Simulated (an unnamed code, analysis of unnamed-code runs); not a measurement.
## Zn_Mg in MgO (Fm-3m), charge 0

Wanted: the geometry of Zn_Mg at charge 0 in MgO (Fm-3m), and the states that it brings. We take a cell of 54 host atoms with 1 Mg taken out and 1 Zn put in.

Calculated with the unnamed code; plane-wave PAW DFT, PBEsol; relaxation and single points of a defect supercell.

## (1) The starting structure

The cell holds 54 atoms: 26 Mg, 27 O and 1 Zn. Its edges and angles: a = 8.941 Å, b = 8.941 Å, c = 8.941 Å, α = 60.0°, β = 60.0°, γ = 60.0°. It derives from MgO (space group Fm-3m). Nearest the centre at fractional (0.667, 0.667, 0.333): Zn51 at 0.00 Å, O28 at 2.11 Å, O34 at 2.11 Å, O32 at 2.11 Å, O44 at 2.11 Å, O46 at 2.11 Å, O50 at 2.11 Å, Mg45 at 2.98 Å.

Known beforehand: the electronic dielectric constant, 3.24, and the static one, 10.37, from a response run on this crystal (DFPT, PBEsol) at that run's own cell.

The cell's shortest repeat is 8.9 Å.

## (2) Relaxing the atoms, PBEsol

Each atom starts 0.05 Å or so off its site in a random direction: a symmetric start keeps its symmetry, and would miss off-centre moves and Jahn–Teller distortions. Forces are taken at the zone centre alone.

File q0.relax_smeared/input.yaml:

```yaml
crystal:
  lattice:
    - [0.0, 6.32229854, 6.32229854]
    - [6.32229854, 0.0, 6.32229854]
    - [6.32229854, 6.32229854, 0.0]
  atoms:
    - { symbol: Mg, position: [0.0, 0.0, 0.0] }
    - { symbol: O, position: [0.16666667, 0.16666667, 0.16666667] }
    - { symbol: Mg, position: [0.0, 0.0, 0.33333333] }
    - { symbol: O, position: [0.16666667, 0.16666667, 0.5] }
    - { symbol: Mg, position: [0.0, 0.0, 0.66666667] }
    - { symbol: O, position: [0.16666667, 0.16666667, 0.83333333] }
    - { symbol: Mg, position: [0.0, 0.33333333, 0.0] }
    - { symbol: O, position: [0.16666667, 0.5, 0.16666667] }
    - { symbol: Mg, position: [0.0, 0.33333333, 0.33333333] }
    - { symbol: O, position: [0.16666667, 0.5, 0.5] }
    - { symbol: Mg, position: [0.0, 0.33333333, 0.66666667] }
    - { symbol: O, position: [0.16666667, 0.5, 0.83333333] }
    - { symbol: Mg, position: [0.0, 0.66666667, 0.0] }
    - { symbol: O, position: [0.16666667, 0.83333333, 0.16666667] }
    - { symbol: Mg, position: [0.0, 0.66666667, 0.33333333] }
    - { symbol: O, position: [0.16666667, 0.83333333, 0.5] }
    - { symbol: Mg, position: [0.0, 0.66666667, 0.66666667] }
    - { symbol: O, position: [0.16666667, 0.83333333, 0.83333333] }
    - { symbol: Mg, position: [0.33333333, 0.0, 0.0] }
    - { symbol: O, position: [0.5, 0.16666667, 0.16666667] }
    - { symbol: Mg, position: [0.33333333, 0.0, 0.33333333] }
    - { symbol: O, position: [0.5, 0.16666667, 0.5] }
    - { symbol: Mg, position: [0.33333333, 0.0, 0.66666667] }
    - { symbol: O, position: [0.5, 0.16666667, 0.83333333] }
    - { symbol: Mg, position: [0.33333333, 0.33333333, 0.0] }
    - { symbol: O, position: [0.5, 0.5, 0.16666667] }
    - { symbol: Mg, position: [0.33333333, 0.33333333, 0.33333333] }
    - { symbol: O, position: [0.5, 0.5, 0.5] }
    - { symbol: Mg, position: [0.33333333, 0.33333333, 0.66666667] }
    - { symbol: O, position: [0.5, 0.5, 0.83333333] }
    - { symbol: Mg, position: [0.33333333, 0.66666667, 0.0] }
    - { symbol: O, position: [0.5, 0.83333333, 0.16666667] }
    - { symbol: Mg, position: [0.33333333, 0.66666667, 0.33333333] }
    - { symbol: O, position: [0.5, 0.83333333, 0.5] }
    - { symbol: Mg, position: [0.33333333, 0.66666667, 0.66666667] }
    - { symbol: O, position: [0.5, 0.83333333, 0.83333333] }
    - { symbol: Mg, position: [0.66666667, 0.0, 0.0] }
    - { symbol: O, position: [0.83333333, 0.16666667, 0.16666667] }
    - { symbol: Mg, position: [0.66666667, 0.0, 0.33333333] }
    - { symbol: O, position: [0.83333333, 0.16666667, 0.5] }
    - { symbol: Mg, position: [0.66666667, 0.0, 0.66666667] }
    - { symbol: O, position: [0.83333333, 0.16666667, 0.83333333] }
    - { symbol: Mg, position: [0.66666667, 0.33333333, 0.0] }
    - { symbol: O, position: [0.83333333, 0.5, 0.16666667] }
    - { symbol: Mg, position: [0.66666667, 0.33333333, 0.33333333] }
    - { symbol: O, position: [0.83333333, 0.5, 0.5] }
    - { symbol: Mg, position: [0.66666667, 0.33333333, 0.66666667] }
    - { symbol: O, position: [0.83333333, 0.5, 0.83333333] }
    - { symbol: Mg, position: [0.66666667, 0.66666667, 0.0] }
    - { symbol: O, position: [0.83333333, 0.83333333, 0.16666667] }
    - { symbol: Zn, position: [0.66666667, 0.66666667, 0.33333333] }
    - { symbol: O, position: [0.83333333, 0.83333333, 0.5] }
    - { symbol: Mg, position: [0.66666667, 0.66666667, 0.66666667] }
    - { symbol: O, position: [0.83333333, 0.83333333, 0.83333333] }
  host:
    repeats: [3, 3, 3]
    atoms:
      - { symbol: Mg, position: [0.0, 0.0, 0.0] }
      - { symbol: O, position: [0.5, 0.5, 0.5] }
basis:
  ecutwfc: 420
  xc_grid: 2
hamiltonian:
  xc: pbesol
  pseudopotentials: { kind: paw, paw: { folder: soft_1 }, xc_functional: pbe }
kpoints:
  mp_grid: { grid: [1, 1, 1] }
scf:
  occupations: { method: fermi_dirac, width: 0.01 }
  max_iter: 60
output:
  forces: true
  charged_corrections:
    epsilon: 3.24
    static_epsilon: 10.37
    defect_position: [0.666667, 0.666667, 0.333333]
relax:
  f_tol: 0.01
  max_steps: 80
  random_displacement: { amplitude: 0.05, seed: 6686 }
checkpoint:
  write: "../q0.relax_smeared.run"
  compress: false
  write_wavefunctions: true
  write_every: 100000
```

Started as:

```console
$ dft run input.yaml --threads 4 --pin off --max-ram 7536MiB --backend cpu --events-out ev --progress --plain --runs-dir out
```

Numbers of over 12 decimals in the logs are rounded to 6 here.

The log of the run:

```text
[... repeated set-up lines and file paths are left out, and long positions are rounded to six places ...]
Engine: dft, aarch64-unknown-linux-gnu
Pseudopotentials: kind: paw
Pseudopotential: Mg, paw, valence charge 10, recommended cutoff 420 eV (normal), soft_1/Mg.paw
Pseudopotential: O, paw, valence charge 6, recommended cutoff 420 eV (normal), soft_1/O.paw
Pseudopotential: Zn, paw, valence charge 12, recommended cutoff 420 eV (normal), soft_1/Zn.paw
Functional definition: PBEsol
  exchange = pbesol_x
  correlation = pbesol_c
Crystal: 54 atoms, lattice volume = 505.423 Å³
Basis set: ecut = 420 eV, 9841 PW (Γ), exchange–correlation on 120×120×120 points (8 copies of the dense FFT grid, shifted against one another)
Bands: 271, of which v1, the nominal top of the filled ones, is band 217 counted from 1 (216 counted from 0)
Symmetry: 1 space group operations
k-points: 1
Non-local potential: Mg, projectors of the file, l = 0: 3, l = 1: 2, l = 2: 1
Non-local potential: O, projectors of the file, l = 0: 2, l = 1: 2, l = 2: 1
Non-local potential: Zn, projectors of the file, l = 0: 2, l = 1: 2, l = 2: 3, l = 3: 1
PAW form: soft (Blöchl's): semilocal exchange-correlation on the pseudo side does not see the compensation charge
PAW frozen core: Mg, regenerated for the run's functional, and the local potential with it (the file was generated under x = pbe(κ = 0.804, μ = 0.219515), c = pbe(β = 0.066725))
PAW frozen core: O, regenerated for the run's functional, and the local potential with it (the file was generated under x = pbe(κ = 0.804, μ = 0.219515), c = pbe(β = 0.066725))
PAW frozen core: Zn, regenerated for the run's functional, and the local potential with it (the file was generated under x = pbe(κ = 0.804, μ = 0.219515), c = pbe(β = 0.066725))
PAW one-centre angular grid: Mg, 110 points (default); XC on 64 Gauss nodes
PAW one-centre angular grid: O, 110 points (default); XC on 64 Gauss nodes
PAW one-centre angular grid: Zn, 590 points (default); XC on 64 Gauss nodes
Initial density: superposition of atomic densities (chi_scale 0.1, normalization cell, long waves kept (reshape's long-wave potential 0.06 eV rms))
Initial wavefunctions: pseudopotential atomic-orbital guess
Functional: x = pbesol(κ = 0.804, μ = 0.123457), c = pbesol(β = 0.046)
SCF iter   1: F=—  HF=-68211.825272 eV  |F-HF|=—  |Δ(HF+E_count)|=         —  Δρ=7.37e-2  dr2=1.42e1  ethr=3.10e-3  ⟨swp⟩=6.0  Hψ=1139  notcnv=0
preconditioner: auto → Resta (q_TF=auto, 2.660 Å⁻¹)  ε∞=3.6  [insulator: Δε(μ)=3.846 eV  Ē_g=15.453 eV  σ=0.010 eV  W_gap=1.00  n_scr=168 (ndim 8)  ℏωp=24.8 eV  f_vac=0.000  D(μ)=0.00/eV (n_scr^D=0)  ε∞_Penn≈3.6]
SCF iter   2: F=—  HF=-68210.637866 eV  |F-HF|=—  |Δ(HF+E_count)|=    1.19e0  Δρ=3.54e-2  dr2=4.03e0  ethr=3.10e-3  ⟨swp⟩=3.0  Hψ=485  notcnv=0  defer=45
SCF iter   3: F=—  HF=-68211.377988 eV  |F-HF|=—  |Δ(HF+E_count)|=   7.40e-1  Δρ=1.29e-2  dr2=4.96e-1  ethr=9.29e-4  ⟨swp⟩=3.0  Hψ=486  notcnv=0  defer=45
SCF iter   4: F=—  HF=-68211.296369 eV  |F-HF|=—  |Δ(HF+E_count)|=   8.16e-2  Δρ=5.35e-3  dr2=8.51e-2  ethr=1.14e-4  ⟨swp⟩=3.0  Hψ=408  notcnv=0  defer=45
SCF iter   5: F=—  HF=-68211.279668 eV  |F-HF|=—  |Δ(HF+E_count)|=   1.67e-2  Δρ=1.30e-3  dr2=6.04e-3  ethr=1.96e-5  ⟨swp⟩=3.0  Hψ=408  notcnv=0  defer=45
SCF iter   6: F=—  HF=-68211.281347 eV  |F-HF|=—  |Δ(HF+E_count)|=   1.68e-3  Δρ=2.12e-4  dr2=1.73e-4  ethr=1.39e-6  ⟨swp⟩=3.0  Hψ=322  notcnv=0  defer=45
SCF iter   7: F=—  HF=-68211.280553 eV  |F-HF|=—  |Δ(HF+E_count)|=   7.94e-4  Δρ=8.37e-5  dr2=2.48e-5  ethr=3.99e-8  ⟨swp⟩=2.0  Hψ=417  notcnv=0  defer=45
SCF iter   8: F=-68211.280546 eV  HF=-68211.280546 eV  |F-HF|=2.84e-8  |Δ(HF+E_count)|=   7.23e-6  Δρ=2.09e-5  dr2=1.52e-6  ethr=5.76e-10  ⟨swp⟩=3.0  Hψ=934  notcnv=0
SCF 1 converged in 8 iterations: F = -68211.280546 eV  dr2 = 1.52e-6
  greatest PAW one-centre occupation: 1.000 electrons in one spin orbital (limit 2), on the Mg atom at site 36 (counted from 0), in its partial waves of l = 0
relax step   1: F+E_penalty+E_count = -68211.28054622 eV  Δ(F+E_penalty+E_count) = +0.000e0 eV  max|allowed force component| = 1.013e0 eV/Å  Δτ_max = 0.0000 Å  (8 SCF iters, dr2 threshold 2.50e-6 eV, accepted)
[... the SCF cycles and remarks between the steps are left out from here to the last step ...]
relax step   2: F+E_penalty+E_count = -68211.81738691 eV  Δ(F+E_penalty+E_count) = -5.368e-1 eV  max|allowed force component| = 4.633e-1 eV/Å  Δτ_max = 0.0517 Å  (6 SCF iters, dr2 threshold 6.41e-5 eV, accepted)
relax step   3: F+E_penalty+E_count = -68212.05119083 eV  Δ(F+E_penalty+E_count) = -2.338e-1 eV  max|allowed force component| = 1.173e-2 eV/Å  Δτ_max = 0.0515 Å  (6 SCF iters, dr2 threshold 1.34e-5 eV, accepted)
relax step   4: F+E_penalty+E_count = -68212.05119200 eV  Δ(F+E_penalty+E_count) = -1.167e-6 eV  max|allowed force component| = 1.158e-2 eV/Å  Δτ_max = 0.0000 Å  (4 SCF iters, accepted)
SCF iter   1: F=—  HF=-68212.052490 eV  |F-HF|=—  |Δ(HF+E_count)|=         —  Δρ=1.52e-4  dr2=6.89e-5  ethr=1.55e-7  ⟨swp⟩=5.0  Hψ=610  notcnv=0  defer=45
SCF iter   2: F=—  HF=-68212.051284 eV  |F-HF|=—  |Δ(HF+E_count)|=   1.21e-3  Δρ=8.20e-5  dr2=1.98e-5  ethr=1.59e-8  ⟨swp⟩=2.0  Hψ=318  notcnv=0  defer=45
SCF iter   3: F=—  HF=-68212.051279 eV  |F-HF|=—  |Δ(HF+E_count)|=   4.92e-6  Δρ=2.91e-5  dr2=3.40e-6  ethr=4.57e-9  ⟨swp⟩=2.0  Hψ=381  notcnv=0  defer=45
SCF iter   4: F=—  HF=-68212.051279 eV  |F-HF|=—  |Δ(HF+E_count)|=   7.69e-7  Δρ=5.05e-6  dr2=1.09e-7  ethr=7.83e-10  ⟨swp⟩=2.0  Hψ=339  notcnv=0  defer=45
SCF iter   5: F=-68212.051279 eV  HF=-68212.051279 eV  |F-HF|=1.07e-8  |Δ(HF+E_count)|=   4.98e-9  Δρ=1.86e-6  dr2=1.15e-8  ethr=2.30e-11  ⟨swp⟩=4.0  Hψ=795  notcnv=0
SCF 5 converged in 5 iterations: F = -68212.051279 eV  dr2 = 1.15e-8
relax step   5: F+E_penalty+E_count = -68212.05127852 eV  Δ(F+E_penalty+E_count) = -8.652e-5 eV  max|allowed force component| = 2.694e-4 eV/Å  Δτ_max = 0.0023 Å  (5 SCF iters, accepted)
NSCF: frozen V_eff on 1 k-points
the band table was solved once a step of the walk had ended and its energy, with any forces and stress, was formed, with the checks that follow a solve (1028 applications of the Hamiltonian). They found nothing against the state; [...]
SCF converged after 5 iterations
Free energy (F): -68212.051279 eV
Harris-Foulkes:  -68212.051279 eV  (|F-HF|=1.07e-8)
Internal energy: -68212.051279 eV  (E = F + TS)
E sigma→0 (E₀):  -68212.051279 eV
Fermi energy:    10.294399 eV
--- Per-component energies (eV) ---
  E_band       = -7539.428422
  E_kinetic    = 6635.018097
  E_local      = -45944.109750  (includes V_loc(G=0)·N_el)
  E_nonlocal   = 7321.131118
  E_hartree    = 15293.760195
  E_xc         = -2731.316563
  E_vxc        = -3469.161651  (∫ρ·V_xc dr)
  E_paw        = -13627.682645  (= ΣΔE_a)
  E_vpaw       = -2669.846090  (= ΣTr[D̂ρ^β])
  E_aug_tail   = 0.019688  (compensation charges beyond the density's cutoff)
  E_ewald      = -35162.151968
  E_core_change = 3.280550  (= ΣΔE_core)
  E_smearing   = -0.000000  (= −TS)
  E_closure    = 0.000000  (closes the sum)
  Σ components = -68212.051279   (vs F -68212.051279, Δ=0.00e0)
--- Forces (eV/Å), atoms counted from 1 ---
  atom   1  Mg    -0.00009155     0.00007553    -0.00005094
  atom   2  O      0.00001169     0.00012241     0.00002254
  [... 25 atoms left out ...]
  atom  28  O      0.00002763     0.00010139     0.00005535
  [... 3 atoms left out ...]
  atom  32  O     -0.00004765    -0.00001969    -0.00005822
  [... 1 atom left out ...]
  atom  34  O      0.00007975    -0.00012602    -0.00010431
  atom  35  Mg    -0.00003573     0.00010725    -0.00003989
  [... 8 atoms left out ...]
  atom  44  O     -0.00001670    -0.00000010    -0.00003922
  [... 1 atom left out ...]
  atom  46  O     -0.00000373     0.00002530    -0.00009929
  atom  47  Mg    -0.00000859    -0.00000282     0.00008991
  [... 2 atoms left out ...]
  atom  50  O     -0.00004486     0.00004623     0.00003496
  atom  51  Zn    -0.00001853    -0.00012450    -0.00026955
  [... 1 atom left out ...]
  atom  53  Mg    -0.00021787     0.00001960     0.00003051
  [... 1 atom left out ...]
  max |Σ_I F_I| component: 1.16e-5 eV/Å
--- Band table (eV) ---
  k-point 0: bands = ["-63.9073", "-63.9028", "-63.9028", "-63.9028", [... 263 left out ...] "20.2465", "20.2468", "20.2468", "20.2468"]
--- Relaxed structure (5 steps of the walk, 5 accepted, 0 SCFs on fresh bases) ---
  F+E_penalty+E_count = -68212.05127852 eV   max|allowed force component| = 2.694e-4 eV/Å
  atoms:
    - { symbol: Mg, position: [-0.000291, 0.000864, -0.000514] }
    - { symbol: O, position: [0.165952, 0.167109, 0.166546] }
    [... 25 atoms left out ...]
    - { symbol: O, position: [0.497399, 0.498555, 0.501796] }
    [... 3 atoms left out ...]
    - { symbol: O, position: [0.497400, 0.835664, 0.164688] }
    [... 1 atom left out ...]
    - { symbol: O, position: [0.497403, 0.835662, 0.501796] }
    - { symbol: Mg, position: [0.332851, 0.667110, 0.666342] }
    [... 8 atoms left out ...]
    - { symbol: O, position: [0.834508, 0.498555, 0.164688] }
    [... 1 atom left out ...]
    - { symbol: O, position: [0.834509, 0.498555, 0.501796] }
    - { symbol: Mg, position: [0.665953, 0.334006, 0.666345] }
    [... 2 atoms left out ...]
    - { symbol: O, position: [0.834508, 0.835664, 0.164688] }
    - { symbol: Zn, position: [0.665960, 0.667111, 0.333241] }
    [... 1 atom left out ...]
    - { symbol: Mg, position: [0.665952, 0.667109, 0.666348] }
    [... 1 atom left out ...]
```

The job ended after 18 s (4 threads of Arm Neoverse V1, shared host; peak memory 0.77 GiB).

Step by step:

```
step  energy less that of the first step (eV)  largest force component (eV/Å)
   1                                   0.0000                          1.0125
   2                                  -0.5368                          0.4633
   3                                  -0.7706                          0.0117
   4                                  -0.7706                          0.0116
   5                                  -0.7707                          0.0003
```

The atoms that moved most (Å, from the sites as typed, ahead of the random displacement, the mean shift of all atoms taken out):

```
atom      dx      dy      dz  length
 O50   0.000   0.000   0.024   0.024
 O46   0.000   0.024   0.000   0.024
 O28   0.000   0.000  -0.024   0.024
 O32   0.000  -0.024   0.000   0.024
 O44  -0.024   0.000   0.000   0.024
 O34   0.024   0.000   0.000   0.024
Mg23   0.005   0.000   0.000   0.005
Mg29   0.000   0.000  -0.005   0.005
```

The largest force component ends at 0.0003 eV/Å, within the tolerance of 0.01 eV/Å. The energy fell by 0.77 eV, counted from the randomly displaced start.

Neighbours of Zn51 at the end:

```
atom  distance (Å)
 O50         2.131
 O46         2.131
 O34         2.131
 O44         2.131
 O32         2.131
 O28         2.131
Mg15         2.978
Mg39         2.978
Mg13         2.978
 Mg9         2.978
Mg37         2.978
Mg53         2.978
Mg49         2.978
Mg21         2.978
Mg47         2.978
Mg35         2.978
```

[end of part 1 of 2]

[Logs are printed without paths, hosts, clocks, repeated set-up lines and the standing remarks that a program may print on its own settings, such as how far it seeks lower states.]

[Hosts, paths, dates, database ids (printed as entryN), source tags and the programs' standing remarks are cut or masked in the printed files.]

[A defect's name tells the site on which it was built; relaxed atoms can leave that site.]

[For some hosts the program warned that the k-mesh of the response run may be too coarse for force constants and the static dielectric constant; such warnings are not shown here.]
